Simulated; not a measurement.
## Charge state −1 of V_N-Pt_Ga in GaN (F-43m)

Aim: the structure, spin and electronic states of V_N-Pt_Ga in GaN (F-43m) with charge −1. The model is a cell of 54 host atoms with 1 site emptied and Pt put on another atom's site.

Program: an electronic-structure code. Level of theory: plane-wave PAW DFT, r2SCAN; relaxation and single points of a defect supercell at fixed charge in a uniform background. Results are calculated unless marked as measured.

### Step 1. The structure

The cell holds 53 atoms: 26 Ga, 26 N and 1 Pt. Cell: a = 9.542 Å, b = 9.542 Å, c = 9.542 Å, α = 60.0°, β = 60.0°, γ = 60.0°. It derives from GaN (space group F-43m). Nearest the centre at fractional (0.375, 0.375, 0.542): Pt28 at 0.97 Å, N24 at 2.45 Å, Ga44 at 2.45 Å, Ga32 at 2.45 Å, Ga27 at 2.45 Å, N12 at 2.45 Å, N29 at 2.45 Å, Ga46 at 3.33 Å. The cell carries charge −1.

Coordinates:

```xyz
53
Lattice="0.0000 6.7473 6.7473 6.7473 0.0000 6.7473 6.7473 6.7473 0.0000" Properties=species:S:1:pos:R:3 pbc="T T T"
Ga    0.0000    0.0000    0.0000
N     1.1245    1.1245    1.1245
Ga    2.2491    2.2491    0.0000
N     3.3736    3.3736    1.1245
Ga    4.4982    4.4982    0.0000
N     5.6227    5.6227    1.1245
Ga    2.2491    0.0000    2.2491
N     3.3736    1.1245    3.3736
Ga    4.4982    2.2491    2.2491
N     5.6227    3.3736    3.3736
Ga    6.7473    4.4982    2.2491
N     7.8718    5.6227    3.3736
Ga    4.4982    0.0000    4.4982
N     5.6227    1.1245    5.6227
Ga    6.7473    2.2491    4.4982
N     7.8718    3.3736    5.6227
Ga    8.9964    4.4982    4.4982
N    10.1209    5.6227    5.6227
Ga    0.0000    2.2491    2.2491
N     1.1245    3.3736    3.3736
Ga    2.2491    4.4982    2.2491
N     3.3736    5.6227    3.3736
Ga    4.4982    6.7473    2.2491
N     5.6227    7.8718    3.3736
Ga    2.2491    2.2491    4.4982
N     3.3736    3.3736    5.6227
Ga    4.4982    4.4982    4.4982
Pt    6.7473    6.7473    4.4982
N     7.8718    7.8718    5.6227
Ga    4.4982    2.2491    6.7473
N     5.6227    3.3736    7.8718
Ga    6.7473    4.4982    6.7473
N     7.8718    5.6227    7.8718
Ga    8.9964    6.7473    6.7473
N    10.1209    7.8718    7.8718
Ga    0.0000    4.4982    4.4982
N     1.1245    5.6227    5.6227
Ga    2.2491    6.7473    4.4982
N     3.3736    7.8718    5.6227
Ga    4.4982    8.9964    4.4982
N     5.6227   10.1209    5.6227
Ga    2.2491    4.4982    6.7473
N     3.3736    5.6227    7.8718
Ga    4.4982    6.7473    6.7473
N     5.6227    7.8718    7.8718
Ga    6.7473    8.9964    6.7473
N     7.8718   10.1209    7.8718
Ga    4.4982    4.4982    8.9964
N     5.6227    5.6227   10.1209
Ga    6.7473    6.7473    8.9964
N     7.8718    7.8718   10.1209
Ga    8.9964    8.9964    8.9964
N    10.1209   10.1209   10.1209
```

Screening for the image-charge correction: ε∞ = 6.00, ε0 = 10.56, computed on the host (DFPT, PBEsol, on the r2SCAN cell), and a cell off the functional's own equilibrium shifts the ionic part.

The cell's shortest repeat is 9.5 Å.

Spin is on, and the cell's moment is fixed at 1 μB.

### Step 2. Geometry, r2SCAN

Random displacements of about 0.05 Å break the site symmetry at the start, so that the relaxation can reach a distorted minimum if there is one. Forces are taken on a 2×2×2 shifted mesh. The cell holds 1 electron more than the neutral one, with a uniform background that keeps it neutral on the whole. The electron count is odd, so at least one spin is unpaired; this run locks the moment at 1 μB.

Input file qm1_M1.relax/input.yaml:

```yaml
crystal:
  lattice:
    - [0.0, 6.74729083, 6.74729083]
    - [6.74729083, 0.0, 6.74729083]
    - [6.74729083, 6.74729083, 0.0]
  atoms:
    - { symbol: Ga, position: [0.0, 0.0, 0.0] }
    - { symbol: "N", position: [0.08333333, 0.08333333, 0.08333333] }
    - { symbol: Ga, position: [0.0, 0.0, 0.33333333] }
    - { symbol: "N", position: [0.08333333, 0.08333333, 0.41666667] }
    - { symbol: Ga, position: [0.0, 0.0, 0.66666667] }
    - { symbol: "N", position: [0.08333333, 0.08333333, 0.75] }
    - { symbol: Ga, position: [0.0, 0.33333333, 0.0] }
    - { symbol: "N", position: [0.08333333, 0.41666667, 0.08333333] }
    - { symbol: Ga, position: [0.0, 0.33333333, 0.33333333] }
    - { symbol: "N", position: [0.08333333, 0.41666667, 0.41666667] }
    - { symbol: Ga, position: [0.0, 0.33333333, 0.66666667] }
    - { symbol: "N", position: [0.08333333, 0.41666667, 0.75] }
    - { symbol: Ga, position: [0.0, 0.66666667, 0.0] }
    - { symbol: "N", position: [0.08333333, 0.75, 0.08333333] }
    - { symbol: Ga, position: [0.0, 0.66666667, 0.33333333] }
    - { symbol: "N", position: [0.08333333, 0.75, 0.41666667] }
    - { symbol: Ga, position: [0.0, 0.66666667, 0.66666667] }
    - { symbol: "N", position: [0.08333333, 0.75, 0.75] }
    - { symbol: Ga, position: [0.33333333, 0.0, 0.0] }
    - { symbol: "N", position: [0.41666667, 0.08333333, 0.08333333] }
    - { symbol: Ga, position: [0.33333333, 0.0, 0.33333333] }
    - { symbol: "N", position: [0.41666667, 0.08333333, 0.41666667] }
    - { symbol: Ga, position: [0.33333333, 0.0, 0.66666667] }
    - { symbol: "N", position: [0.41666667, 0.08333333, 0.75] }
    - { symbol: Ga, position: [0.33333333, 0.33333333, 0.0] }
    - { symbol: "N", position: [0.41666667, 0.41666667, 0.08333333] }
    - { symbol: Ga, position: [0.33333333, 0.33333333, 0.33333333] }
    - { symbol: Pt, position: [0.33333333, 0.33333333, 0.66666667] }
    - { symbol: "N", position: [0.41666667, 0.41666667, 0.75] }
    - { symbol: Ga, position: [0.33333333, 0.66666667, 0.0] }
    - { symbol: "N", position: [0.41666667, 0.75, 0.08333333] }
    - { symbol: Ga, position: [0.33333333, 0.66666667, 0.33333333] }
    - { symbol: "N", position: [0.41666667, 0.75, 0.41666667] }
    - { symbol: Ga, position: [0.33333333, 0.66666667, 0.66666667] }
    - { symbol: "N", position: [0.41666667, 0.75, 0.75] }
    - { symbol: Ga, position: [0.66666667, 0.0, 0.0] }
    - { symbol: "N", position: [0.75, 0.08333333, 0.08333333] }
    - { symbol: Ga, position: [0.66666667, 0.0, 0.33333333] }
    - { symbol: "N", position: [0.75, 0.08333333, 0.41666667] }
    - { symbol: Ga, position: [0.66666667, 0.0, 0.66666667] }
    - { symbol: "N", position: [0.75, 0.08333333, 0.75] }
    - { symbol: Ga, position: [0.66666667, 0.33333333, 0.0] }
    - { symbol: "N", position: [0.75, 0.41666667, 0.08333333] }
    - { symbol: Ga, position: [0.66666667, 0.33333333, 0.33333333] }
    - { symbol: "N", position: [0.75, 0.41666667, 0.41666667] }
    - { symbol: Ga, position: [0.66666667, 0.33333333, 0.66666667] }
    - { symbol: "N", position: [0.75, 0.41666667, 0.75] }
    - { symbol: Ga, position: [0.66666667, 0.66666667, 0.0] }
    - { symbol: "N", position: [0.75, 0.75, 0.08333333] }
    - { symbol: Ga, position: [0.66666667, 0.66666667, 0.33333333] }
    - { symbol: "N", position: [0.75, 0.75, 0.41666667] }
    - { symbol: Ga, position: [0.66666667, 0.66666667, 0.66666667] }
    - { symbol: "N", position: [0.75, 0.75, 0.75] }
  host:
    repeats: [3, 3, 3]
    atoms:
      - { symbol: Ga, position: [0.0, 0.0, 0.0] }
      - { symbol: "N", position: [0.25, 0.25, 0.25] }
total_charge: -1
basis:
  ecutwfc: 500
  xc_grid: 2
hamiltonian:
  xc: r2scan
  pseudopotentials: { kind: paw, paw: { folder: soft_1 } }
kpoints:
  mp_grid: { grid: [2, 2, 2], shift: [0.5, 0.5, 0.5] }
magnetization:
  spin_polarized: true
  initial_magnetization: 1
  spin_locking: { lock_magnetization: hard }
scf:
  occupations: { method: fixed }
  max_iter: 80
output:
  forces: true
  charged_corrections:
    epsilon: 6.0
    static_epsilon: 10.56
    defect_position: [0.375, 0.375, 0.541667]
relax:
  f_tol: 0.02
  max_steps: 80
  random_displacement: { amplitude: 0.05, seed: 9718 }
checkpoint:
  write: "../qm1_M1.relax.run"
  compress: false
  write_wavefunctions: true
  write_every: 100000
```

Launch:

```sh
dft run input.yaml --threads 4 --pin off --max-ram 15073MiB --backend cpu --events-out ev --progress --plain --runs-dir out
```

Numbers of over 12 decimals in the logs are rounded to 6 here.

Log:

```text
[... repeated set-up lines and file paths are left out, and long positions are rounded to six places ...]
Warning: This run holds its total moment fixed (magnetization.spin_locking.lock_magnetization: hard) and mixes its density by anderson or broyden (scf.mixing.algorithm, typed or taken by auto). [...]
Engine: dft, aarch64-unknown-linux-gnu
Pseudopotentials: kind: paw
Pseudopotential: Ga, paw, valence charge 13, recommended cutoff 500 eV (meta_gga), soft_1/Ga.paw
Pseudopotential: N, paw, valence charge 5, recommended cutoff 500 eV (meta_gga), soft_1/N.paw
Pseudopotential: Pt, paw, valence charge 18, recommended cutoff 500 eV (meta_gga), soft_1/Pt.paw
Functional definition: r2SCAN
  parameter k0 = 0.174
  parameter k1 = 0.065
  parameter a1 = 4.9479
  exchange = r2scan_x(k0 = k0, k1 = k1, a1 = a1)
  correlation = r2scan_c
Crystal: 53 atoms, lattice volume = 614.353 Å³
Basis set: ecut = 500 eV, 15593 PW (Γ), exchange–correlation on 144×144×144 points (8 copies of the dense FFT grid, shifted against one another)
Bands: 297, of which v1, the nominal top of the filled ones, is band 244 counted from 1 (243 counted from 0)
Symmetry: 1 space group operations
k-points: 4 of 8 (time reversal used)
Non-local potential: Ga, projectors of the file, l = 0: 2, l = 1: 2, l = 2: 3, l = 3: 1
Non-local potential: N, projectors of the file, l = 0: 2, l = 1: 2, l = 2: 1
Non-local potential: Pt, projectors of the file, l = 0: 3, l = 1: 2, l = 2: 2, l = 3: 1
PAW form: soft (Blöchl's): semilocal exchange-correlation on the pseudo side does not see the compensation charge
PAW frozen core: Ga, regenerated for the run's functional (the file was generated under x = pbe(κ = 0.804, μ = 0.219515), c = pbe(β = 0.066725))
PAW frozen core: N, regenerated for the run's functional (the file was generated under x = pbe(κ = 0.804, μ = 0.219515), c = pbe(β = 0.066725))
PAW frozen core: Pt, regenerated for the run's functional (the file was generated under x = pbe(κ = 0.804, μ = 0.219515), c = pbe(β = 0.066725))
PAW one-centre angular grid: Ga, 590 points (default); XC on 160 Gauss nodes
PAW one-centre angular grid: N, 302 points (default); XC on 160 Gauss nodes
PAW one-centre angular grid: Pt, 590 points (default); XC on 160 Gauss nodes
Initial density: superposition of atomic densities (chi_scale 0.1, normalization cell, long waves kept (reshape's long-wave potential 0.26 eV rms))
Starting moments: Σ|m| = 1 μB on 53 of 53 sites
Initial wavefunctions: pseudopotential atomic-orbital guess
Functional: x = r2scan, c = r2scan; τ floored in thin density (d = 2e-4 eV/Å³)
SCF iter   1: F=—  HF=-121122.782240 eV  |F-HF|=—  |Δ(HF+E_count)|=         —  Δρ=7.01e-2 (↑6.40e-2 ↓7.01e-2)  dr2=1.79e2  dr2_τ=3.15e0  dr2_m=1.15e-1  M=1.000 μB ∫|m|=1.010 μB  β_m=1.20  ethr=3.10e-3  ⟨swp⟩=4.5  Hψ=6323  notcnv=0  defer=400
preconditioner: auto → Resta (q_TF=auto, 2.625 Å⁻¹)  ε∞=4.5  [insulator: Δε(μ)=0.047 eV  Ē_g=17.464 eV  n_scr=168 (ndim 8)  ℏωp=32.8 eV  f_vac=0.000  ε∞_Penn≈4.5]
spin=Collinear: Resta preconditioning applied to the charge; magnetization (m = ρ↑ − ρ↓) channel mixes plain (no charge-response kernel on spin).
SCF iter   2: F=—  HF=-121107.008418 eV  |F-HF|=—  |Δ(HF+E_count)|=    1.58e1  Δρ=3.63e-2 (↑3.63e-2 ↓3.59e-2)  dr2=2.65e1  dr2_τ=1.80e0  dr2_m=9.66e-2  M=1.000 μB ∫|m|=1.074 μB  β_m=1.20  ethr=3.10e-3  ⟨swp⟩=3.5  Hψ=4671  notcnv=0  defer=405  κ⁻¹=1.0e0(r=1)
SCF iter   3: F=—  HF=-121105.545012 eV  |F-HF|=—  |Δ(HF+E_count)|=    1.46e0  Δρ=2.57e-2 (↑2.57e-2 ↓2.57e-2)  dr2=1.14e1  dr2_τ=4.48e-2  dr2_m=4.51e-3  M=1.000 μB ∫|m|=1.104 μB  β_m=1.20  ethr=3.10e-3  ⟨swp⟩=2.0  Hψ=3614  notcnv=0  defer=406  κ⁻¹=2.1e-2(r=2)
SCF iter   4: F=—  HF=-121105.276045 eV  |F-HF|=—  |Δ(HF+E_count)|=   2.69e-1  Δρ=1.28e-2 (↑1.28e-2 ↓1.24e-2)  dr2=2.43e0  dr2_τ=2.00e-2  dr2_m=2.61e-3  M=1.000 μB ∫|m|=1.183 μB  β_m=1.20  ethr=2.34e-3  ⟨swp⟩=2.0  Hψ=2869  notcnv=0  defer=405  κ⁻¹=4.3e-3(r=3)
SCF iter   5: F=—  HF=-121105.292667 eV  |F-HF|=—  |Δ(HF+E_count)|=   1.66e-2  Δρ=6.54e-3 (↑6.45e-3 ↓6.54e-3)  dr2=6.55e-1  dr2_τ=6.40e-3  dr2_m=8.67e-4  M=1.000 μB ∫|m|=1.177 μB  β_m=1.20  ethr=4.99e-4  ⟨swp⟩=2.0  Hψ=2624  notcnv=0  defer=412  κ⁻¹=9.6e-4(r=4)
SCF iter   6: F=—  HF=-121105.294540 eV  |F-HF|=—  |Δ(HF+E_count)|=   1.87e-3  Δρ=2.13e-3 (↑2.07e-3 ↓2.13e-3)  dr2=1.18e-1  dr2_τ=1.36e-3  dr2_m=7.34e-4  M=1.000 μB ∫|m|=1.132 μB  β_m=1.20  ethr=1.34e-4  ⟨swp⟩=2.6  Hψ=3952  notcnv=0  defer=412  κ⁻¹=6.3e-5(r=5)
SCF iter   7: F=—  HF=-121105.303324 eV  |F-HF|=—  |Δ(HF+E_count)|=   8.78e-3  Δρ=1.33e-3 (↑1.33e-3 ↓1.25e-3)  dr2=1.96e-2  dr2_τ=1.33e-4  dr2_m=1.01e-4  M=1.000 μB ∫|m|=1.136 μB  β_m=1.20  ethr=2.42e-5  ⟨swp⟩=2.0  Hψ=3660  notcnv=0  defer=412  κ⁻¹=2.2e-5(r=6)
SCF iter   8: F=—  HF=-121105.314527 eV  |F-HF|=—  |Δ(HF+E_count)|=   1.12e-2  Δρ=7.89e-4 (↑7.61e-4 ↓7.89e-4)  dr2=8.58e-3  dr2_τ=8.01e-5  dr2_m=4.11e-5  M=1.000 μB ∫|m|=1.141 μB  β_m=1.20  ethr=4.02e-6  ⟨swp⟩=2.5  Hψ=3951  notcnv=0  defer=412  κ⁻¹=9.8e-6(r=7)
SCF iter   9: F=—  HF=-121105.316712 eV  |F-HF|=—  |Δ(HF+E_count)|=   2.18e-3  Δρ=1.86e-4 (↑1.86e-4 ↓1.64e-4)  dr2=4.39e-4  dr2_τ=4.74e-6  dr2_m=1.95e-5  M=1.000 μB ∫|m|=1.142 μB  β_m=1.20  ethr=1.76e-6  ⟨swp⟩=2.0  Hψ=3947  notcnv=0  defer=412  κ⁻¹=1.5e-6(r=8)
[...]
relax step  10: F+E_penalty+E_count = -121109.44519366 eV  Δ(F+E_penalty+E_count) = -2.615e-3 eV  max|allowed force component| = 6.846e-3 eV/Å  Δτ_max = 0.0089 Å  (11 SCF iters, accepted)
NSCF: frozen V_eff on 4 k-points
the band table was solved once a step of the walk had ended and its energy, with any forces and stress, was formed, with the checks that follow a solve (9151 applications of the Hamiltonian). They found nothing against the state; [...]
iter 1 solved again at ethr=8.46e-12 eV; its pass at ethr=3.10e-3 eV (dr2=4.12e-8 eV) is discarded
SCF iter   1: F=—  HF=-121109.445194 eV  |F-HF|=—  |Δ(HF+E_count)|=         —  Δρ=1.36e-6 (↑1.35e-6 ↓1.36e-6)  dr2=4.12e-8  dr2_τ=3.03e-10  dr2_m=4.83e-10  M=1.000 μB ∫|m|=1.178 μB  β_m=1.20  ethr=8.46e-12  ⟨swp⟩=1.0  Hψ=6608  notcnv=0
SCF iter   2: F=-121109.445194 eV  HF=-121109.445194 eV  |F-HF|=2.18e-8  |Δ(HF+E_count)|=   2.51e-8  Δρ=1.06e-6 (↑1.03e-6 ↓1.06e-6)  dr2=2.57e-8  dr2_τ=1.30e-10  dr2_m=1.07e-10  M=1.000 μB ∫|m|=1.178 μB  ethr=8.45e-12  ⟨swp⟩=3.0  Hψ=5332  notcnv=0
SCF 11 converged in 2 iterations: F = -121109.445194 eV  dr2 = 2.57e-8
NSCF: frozen V_eff on 4 k-points
the band table was solved once a step of the walk had ended and its energy, with any forces and stress, was formed, with the checks that follow a solve (7075 applications of the Hamiltonian). They found nothing against the state; [...]
SCF converged after 2 iterations
Stability not checked: this state was not tested for a lower state beside it, because the mixer in use, unlike msr1, does not test its closes by its own steps (another_mixer; see scf.mixing.algorithm and scf.lower_state_search)
Magnetization: 1.0000 μB (244.0000 up, 243.0000 down)
Absolute magnetization: 1.1795 μB (∫|ρ↑−ρ↓|, with the PAW one-centre terms)
Spin contamination: 0.0057 ħ² per cell (⟨S²⟩ above its minimum at these occupations)
Per-site moments (μB) at R_I (Å): [(4.384640155985321e-5, 0.802558), (-0.0001017, 0.801185), (0.000917436, 0.796875), [... 50 left out ...]
Free energy (F): -121109.445194 eV
Harris-Foulkes:  -121109.445194 eV  (|F-HF|=2.18e-8)
Internal energy: -121109.445194 eV  (E = F + TS)
E sigma→0 (E₀):  -121109.445194 eV
Fermi energy:    10.164452 (↑ 9.929275, ↓ 10.164452) eV
--- Per-component energies (eV) ---
  E_band       = -696.967402
  E_kinetic    = 6857.358411
  E_local      = -38844.523218  (includes V_loc(G=0)·N_el)
  E_nonlocal   = -1175.342183
  E_hartree    = 24136.872305
  E_xc         = -3240.525413
  E_vxc        = -3952.478823  (∫ρ·V_xc dr)
  E_paw        = -65180.647540  (= ΣΔE_a)
  E_vpaw       = -12075.276828  (= ΣTr[D̂ρ^β])
  E_aug_tail   = 0.001150  (compensation charges beyond the density's cutoff)
  E_vtau       = 219.548663  (kinetic-family band-sum trace: ∫τ·v_τ [+ j·A + Jᵃ·Aᵃ] dr)
  E_ewald      = -43644.658705
  E_core_change = -17.980001  (= ΣΔE_core)
  E_smearing   = -0.000000  (= −TS)
  E_closure    = -0.000000  (closes the sum)
  E_deformation_potential = -18.127609  (in the stress; not in F)
  Σ components = -121109.445194   (vs F -121109.445194, Δ=0.00e0)
--- Forces (eV/Å), atoms counted from 1 ---
  atom   1  Ga     0.00058753     0.00032359     0.00009672
  atom   2  N     -0.00141538     0.00141121     0.00069972
  [... 7 atoms left out ...]
  atom  10  N     -0.00248000     0.00117627     0.00163192
  atom  11  Ga     0.00477310     0.00445724     0.00464383
  atom  12  N      0.00317283    -0.00152787    -0.00539671
  [... 9 atoms left out ...]
  atom  22  N      0.00356603     0.00015817     0.00332802
  [... 1 atom left out ...]
  atom  24  N      0.00270074    -0.00065766     0.00140232
  [... 2 atoms left out ...]
  atom  27  Ga     0.00110419    -0.00143990    -0.00008457
  atom  28  Pt    -0.00641969     0.00013462     0.00402060
  atom  29  N     -0.00309829     0.00023052     0.00101725
  [... 2 atoms left out ...]
  atom  32  Ga    -0.00261587    -0.00154461    -0.00132761
  [... 11 atoms left out ...]
  atom  44  Ga     0.00682236    -0.00223894    -0.00668337
  [... 9 atoms left out ...]
  max |Σ_I F_I| component: 2.31e-3 eV/Å
--- Charged-cell corrections in eV (Makov–Payne, q = -1.000 e, ε = 10.560) ---
  F (periodic)     = -121109.445194  (uncorrected; the corrections below are reported, never added to it)
  E_corr1          = +0.231646  (monopole, q²α_M/2εL)
  F Makov-Payne    = -121109.213548  (F + E_corr1; no measured alignment; for a localised charge, not one spread in a band: unchecked)
  no potential alignment in this run, which stands beside a crystal: run the host's input off dft write-host-input, and read the two finished runs by dft place-levels (neither reads a slab, a wire or a sheet, whose cell leaves a vacuum)
--- Band table (eV; the first three rows and the last of 8) ---
  k-point 0 ↑: bands = ["-89.3593", "-43.0396", "-42.9187", "-42.8251", [... 289 left out ...] "18.8980", "19.0984", "19.4029", "19.6716"]
  k-point 1 ↑: bands = ["-89.3593", "-43.0396", "-42.9187", "-42.8251", [... 289 left out ...] "18.6205", "18.7894", "19.2153", "19.3063"]
  [... further k-points left out ...]
--- Relaxed structure (10 steps of the walk, 8 accepted, 0 SCFs on fresh bases) ---
  F+E_penalty+E_count = -121109.44519366 eV   max|allowed force component| = 6.846e-3 eV/Å
  atoms:
    - { symbol: Ga, position: [0.000123, 0.000614, -0.000743] }
    - { symbol: N, position: [0.084150, 0.084673, 0.081039] }
    [... 7 atoms left out ...]
    - { symbol: N, position: [0.078653, 0.417396, 0.416972] }
    - { symbol: Ga, position: [-6.502015247283888e-5, 0.334110, 0.667027] }
    - { symbol: N, position: [0.078512, 0.420876, 0.747346] }
    [... 9 atoms left out ...]
    - { symbol: N, position: [0.416840, 0.079101, 0.417090] }
    [... 1 atom left out ...]
    - { symbol: N, position: [0.420244, 0.078734, 0.747752] }
    [... 2 atoms left out ...]
    - { symbol: Ga, position: [0.330405, 0.330781, 0.349371] }
    - { symbol: Pt, position: [0.367861, 0.368303, 0.565546] }
    - { symbol: N, position: [0.418552, 0.419238, 0.750829] }
    [... 2 atoms left out ...]
    - { symbol: Ga, position: [0.330280, 0.660713, 0.345659] }
    [... 11 atoms left out ...]
    - { symbol: Ga, position: [0.660637, 0.330776, 0.345081] }
    [... 9 atoms left out ...]
```

Run time: 25 min. Hardware: 4 threads of Arm Neoverse V2, shared host; peak memory 6.1 GiB; 1.6 h of CPU time.

The steps of the relaxation:

| step | energy less that of the first step (eV) | largest force component (eV/Å) |
| --- | --- | --- |
| 1 | 0.0000 | 3.2585 |
| 2 | -2.2481 | 2.3634 |
| 3 | -3.2901 | 1.8625 |
| 4 | -3.8793 | 0.9664 |
| 5 | -4.1142 | 0.1808 |
| 6 | -4.1246 | 0.0822 |
| 7 | -4.1256 | 0.0856 |
| 8 | -4.1179 | 0.1236 |
| 9 | -4.1202 | 0.1567 |
| 10 | -4.1282 | 0.0068 |

Relaxation steps 8, 9 were tried and not accepted.

The atoms that moved most (Å, from the sites as typed, ahead of the random displacement, the mean shift of all atoms taken out):

| atom | dx | dy | dz | length |
| --- | --- | --- | --- | --- |
| Pt28 | -0.448 | -0.447 | 0.465 | 0.786 |
| Ga27 | 0.089 | 0.090 | -0.041 | 0.133 |
| Ga32 | 0.041 | 0.064 | -0.064 | 0.100 |
| Ga44 | 0.060 | 0.040 | -0.062 | 0.095 |
| N26 | 0.049 | 0.050 | -0.043 | 0.082 |
| N31 | 0.038 | 0.039 | -0.036 | 0.065 |
| N43 | 0.036 | 0.037 | -0.034 | 0.062 |
| N24 | -0.048 | 0.011 | -0.011 | 0.050 |

The largest force component ends at 0.0068 eV/Å, within the tolerance of 0.02 eV/Å. The energy fell by 4.13 eV, counted from the randomly displaced start.

The atoms nearest to the centre after the run:

| atom | distance (Å) |
| --- | --- |
| Pt28 | 0.187 |
| Ga27 | 2.337 |
| Ga32 | 2.377 |
| Ga44 | 2.378 |
| N24 | 2.473 |
| N12 | 2.473 |
| N29 | 2.486 |
| Ga46 | 3.315 |
| Ga40 | 3.317 |
| Ga34 | 3.319 |
| Ga23 | 3.320 |
| Ga17 | 3.322 |
| Ga11 | 3.323 |
| N45 | 3.354 |
| N39 | 3.357 |
| N33 | 3.358 |

(Continued in part 2 of 2.)

[Logs are printed without paths, hosts, clocks, repeated set-up lines and the standing remarks that a program may print on its own settings, such as how far it seeks lower states.]

[Hosts, paths, dates, database ids (printed as entryN), source tags and the programs' standing remarks are cut or masked in the printed files.]

[A defect's name tells the site on which it was built; relaxed atoms can leave that site.]

[For some hosts the program warned that the k-mesh of the response run may be too coarse for force constants and the static dielectric constant; such warnings are not shown here.]
